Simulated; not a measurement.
# BaTiO3: what the settings do to the optical spectrum, part 2 of 2

Aim: to see which settings the spectrum of BaTiO3 depends on, and what each costs.

DFT, PBE, plane-wave PAW, default files, scalar-relativistic, independent-particle optical response without local fields.

So far, electronic dielectric constant ε∞, mean over x, y and z (by symmetry where fewer were run): step 2 (spectrum) 6.84.

In doubt: masses and optical values from hybrid runs of this build are listed as unsure, which bears on optical spectra.

### Step 6. Functional r2SCAN

r2SCAN is a meta-GGA; through the kinetic-energy density it tends to open gaps somewhat over a GGA.

This step: DFT, r2SCAN, plane-wave PAW, default files, scalar-relativistic, independent-particle optical response without local fields.

Contents of input.yaml:

```yaml
crystal:
  lattice:
    - [3.9998, 0.0, 0.0]
    - [0.0, 3.9998, 0.0]
    - [0.0, 0.0, 4.018]
  atoms:
    - { symbol: Ba, position: [0.0, 0.0, 0.0] }
    - { symbol: Ti, position: [0.5, 0.5, 0.5] }
    - { symbol: O, position: [0.0, 0.5, 0.5] }
    - { symbol: O, position: [0.5, 0.0, 0.5] }
    - { symbol: O, position: [0.5, 0.5, 0.0] }
kpoints:
  mp_grid: { grid: [6, 6, 6] }
scf:
  occupations: { method: fixed }
hamiltonian:
  xc: r2scan
  pseudopotentials: { kind: paw }
output:
  optics:
    e_range: [0, 20]
    de: 0.05
    sigma: 0.1
    nscf_kmesh: { grid: [6, 6, 6] }
    bands: { spectra_wanted_up_to: 20 }
```

Launch:

```bash
$ dft run input.yaml --threads 4 --pin off --max-ram 8192MiB --backend cpu --events-out ev --progress --plain --runs-dir out
```

Numbers of over 12 decimals in the logs are rounded to 6 here.

The log of the run:

```text
[...]
Crystal: 5 atoms, lattice volume = 64.282 Å³
Basis set: ecut = 500 eV, 1647 PW (Γ), exchange–correlation on 120×120×120 points (64 copies of the dense FFT grid, shifted against one another)
Bands: 25, of which v1, the nominal top of the filled ones, is band 20 counted from 1 (19 counted from 0)
[...]
k-points: 40 of 216
[...]
SCF 1 converged in 10 iterations: F = -10183.789974 eV  dr2 = 9.72e-12
[...]
SCF converged after 10 iterations
Free energy (F): -10183.789974 eV
[...]
Fermi energy:    9.963823 eV
[...]
(head of the table of spectra)
# eps_inf(xx yy zz) = 6.061174 6.061174 6.044442
# eps_inf_bands = all
# eps_inf_summed_bands(xx yy zz) = 5.982798 5.982798 5.965910
# eps_inf_completed(xx yy zz) = 6.061174 6.061174 6.044442
# k_sum = mesh_cells
# eps2_relative_error = 0.0014
# eps_inf_relative_error = 0.0039
# f_sum_n_eff(xx yy zz) = 27.599896 27.599896 27.585911 of n_electrons = 40.000000
# f_sum_n_eff_momentum_only(xx yy zz) = 22.072430 22.072430 22.072664
# n_bands = 56
# n_bands_set_by = photon_energy
# valid_up_to_ev = 28.372118
# evaluated_top_ev = 91.800000
# all_electron_strengths = true
# band_completion = completed
# lanczos_steps = 8
# wanted_up_to_ev = 20.000000
# change_inside_cells = 0.0012 (estimated)
```

Elapsed: 24 s, on 4 threads of Intel Xeon Platinum 8488C (Sapphire Rapids), shared host; peak memory 1.4 GiB; 91 s of CPU time.

This step gave:

| Quantity | Value |
| --- | --- |
| electronic dielectric constant ε∞, mean over x, y and z (by symmetry where fewer were run) | 6.056 |
| absorption onset, first axis (α over 10⁴ cm⁻¹, or the direct gap if that lies higher) | 2.286 eV |
| main peak of Im epsilon, first axis | 4.585 eV |
| centre of weight of the strongest loss peak in the window | 13.96 eV |
| photocurrent from vertical transitions in a film 500 nm thick on a perfect mirror (two passes), AM1.5G, no front reflection, all carriers collected | 9.004 mA/cm² |
| least direct gap on the mesh | 2.263 eV |
| spectra valid up to | 28.37 eV |
| program's estimate of the k-sum error in Im epsilon | 0.14 % |
| electrons in the f-sum | 27.60 |

The runs together, line E ∥ x or y. Im ε, E ∥ x or y against photon energy; read off at these points:

```
photon energy (eV)  base run  functional r2SCAN
              1.50         0                  0
              2.00     0.570             1.3e-5
              2.50      2.54              0.914
              3.00      4.10               2.90
              3.50      6.44               4.25
              4.00      9.69               6.28
              4.50      5.59               9.14
              4.60      5.05               9.30
              5.00      3.55               4.67
              5.50      2.76               2.84
              6.00      2.54               2.47
              6.50      4.11               2.28
              7.00      4.64               3.90
              7.50      3.64               3.86
              8.00      3.85               2.94
              8.50      5.11               3.05
              8.80      5.45               3.80
              9.00      4.80               4.34
              9.50      4.08               4.53
             10.00      4.72               3.86
             10.50      4.46               4.62
             11.00      3.58               3.86
             11.50      2.74               2.87
             12.00      2.68               2.71
             12.50      1.34               2.89
             13.00      1.16               1.69
             13.50     0.991               1.15
             14.00     0.760              0.909
             14.50     0.398              0.708
             15.00     0.471              0.643
             15.50      1.29              0.400
             16.00      1.16              0.579
             16.50      1.32               1.11
             17.00      2.09               1.39
             17.50      2.70               1.51
             18.00      4.10               1.89
             18.50      4.65               2.43
             19.00      5.05               4.17
             19.25      4.26               4.88
             19.50      3.06               4.67
             20.00      2.21               4.57
```

ε∞ goes from 6.84 to 6.06, the least direct gap goes from 1.91 to 2.26 eV, the onset goes from 1.93 to 2.29 eV and the main peak goes from 4.06 to 4.58 eV, at 1.3 times the base run's time.

### Step 7. Static response with local fields, r2SCAN

A static field by perturbation theory: the induced potential is included, and the Born charges come with it.

This step: DFT, r2SCAN, plane-wave PAW, default files, scalar-relativistic, static field response by perturbation theory with local fields.

Edit input.yaml of step 6 so:

```diff
@@ -18,8 +18,2 @@
   pseudopotentials: { kind: paw }
-output:
-  optics:
-    e_range: [0, 20]
-    de: 0.05
-    sigma: 0.1
-    nscf_kmesh: { grid: [6, 6, 6] }
-    bands: { spectra_wanted_up_to: 20 }
+dielectric: {}
```

The log of the run:

```text
[...]
Crystal: 5 atoms, lattice volume = 64.282 Å³
Basis set: ecut = 500 eV, 1647 PW (Γ), exchange–correlation on 120×120×120 points (64 copies of the dense FFT grid, shifted against one another)
Bands: 25, of which v1, the nominal top of the filled ones, is band 20 counted from 1 (19 counted from 0)
[...]
k-points: 80 of 216 (irreducible under 2 space group operations, time reversal used)
[...]
SCF 1 converged in 10 iterations: F = -10183.789974 eV  dr2 = 1.23e-11
[...]
DFPT response loops at Γ: preconditioner auto → none (the input reference at scf.mixing.eps_inf says where Resta's filter doesn't serve); β = 0.50; Broyden in place of MSR1
[...]
Bands: 21, of which v1, the nominal top of the filled ones, is band 20 counted from 1 (19 counted from 0)
k-points: 40 of 512
[...]
SCF 1 converged in 4 iterations: F = -10183.776183 eV  dr2 = 1.03e-8
[...]
SCF converged after 10 iterations
Free energy (F): -10183.789974 eV
[...]
Fermi energy:    9.963822 eV
[...]
ε∞ (high-frequency dielectric tensor):
[...]
solved inside a basis spanned on kpoints, on 8×8×8 k-points, its susceptibility summed on 10×10×10: ε∞ is read to err by 2.0e-2, Z* by 3.0e-2 e (field_mesh: kpoints solves on kpoints); Z* is corrected for what the basis lacks
```

Wall time 39 s (4 threads); peak memory 1.4 GiB.

ε∞ with local fields:

```
6.06 0.00 0.00
0.00 6.06 0.00
0.00 0.00 6.05
```

Diagonal elements. Born, by row:

```
atom  Z*xx (e)  Z*yy (e)  Z*zz (e)
 Ba1     2.734     2.734      2.73
 Ti2     7.239     7.239     7.168
  O3    -5.746    -2.106    -2.109
  O4    -2.106    -5.746    -2.109
  O5    -2.121    -2.121     -5.68
```

The principal values of the ε∞ with local fields are 6.05, 6.06 and 6.06.

### Step 8. Runs side by side

Missteps, static runs and runs along another axis are left out of this table.

Times are for 4 threads of Intel Xeon Platinum 8488C (Sapphire Rapids), shared host. The series side by side:

```
no.                                                        run  electronic dielectric constant ε∞, mean over x, y and z (by symmetry where fewer were run)  least direct gap on the mesh (eV)     time  memory (GiB)
  1                                                   spectrum                                                                                       6.836                              1.908     18 s           1.3
  2  base functional on a coarse mesh, 5×5×5 (k not converged)                                                                                       6.631                              1.891      2 s          0.47
  3                             hybrid HSE06 (k not converged)                                                                                       4.674                              3.272  4.9 min           1.7
  4                                             functional LDA                                                                                       7.040                              1.820     18 s           1.3
  5                                          functional r2SCAN                                                                                       6.056                              2.263     24 s           1.4
```

### Step 9. What came out

- electronic dielectric constant ε∞, mean over x, y and z (by symmetry where fewer were run) (independent particles): 6.84
- absorption onset, first axis (α over 10⁴ cm⁻¹, or the direct gap if that lies higher): 1.93 eV
- main peak of Im epsilon, first axis: 4.06 eV
- centre of weight of the strongest loss peak in the window, first axis: 13.4 eV
- photocurrent from vertical transitions in a film 500 nm thick on a perfect mirror (two passes), AM1.5G, no front reflection, all carriers collected: 15.9 mA/cm²
- electronic dielectric constant ε∞, mean over x, y and z (by symmetry where fewer were run) (static response with local fields, r2SCAN): 6.06

ε∞ moves most in “hybrid HSE06, against base functional on a coarse mesh, 5×5×5” (-30 %), “functional r2SCAN” (-11 %) and “functional LDA” (+3 %). The absorption coefficient passes 10⁴ cm⁻¹ at 1.93 eV, inside the visible range. Across the runs of step 8 the electronic dielectric constant ε∞, mean over x, y and z (by symmetry where fewer were run) runs from 4.67 (hybrid HSE06 (k not converged)) to 7.04 (functional LDA), while the wall time spans a factor of 143. In the base spectrum excitons and phonon-assisted transitions are missing, and so are local fields; PBE gaps are as a rule too small, which pulls the onset down and ε∞ up. In the base run ε includes the program's bounded estimate of what the bands above those summed add. Spin-orbit coupling is left out although heavy atoms are present.

[Logs are printed without paths, hosts, clocks, repeated set-up lines and the standing remarks that a program may print on its own settings, such as how far it seeks lower states.]

[Hosts, paths, dates, database ids (printed as entryN), source tags and the programs' standing remarks are cut or masked in the printed files.]
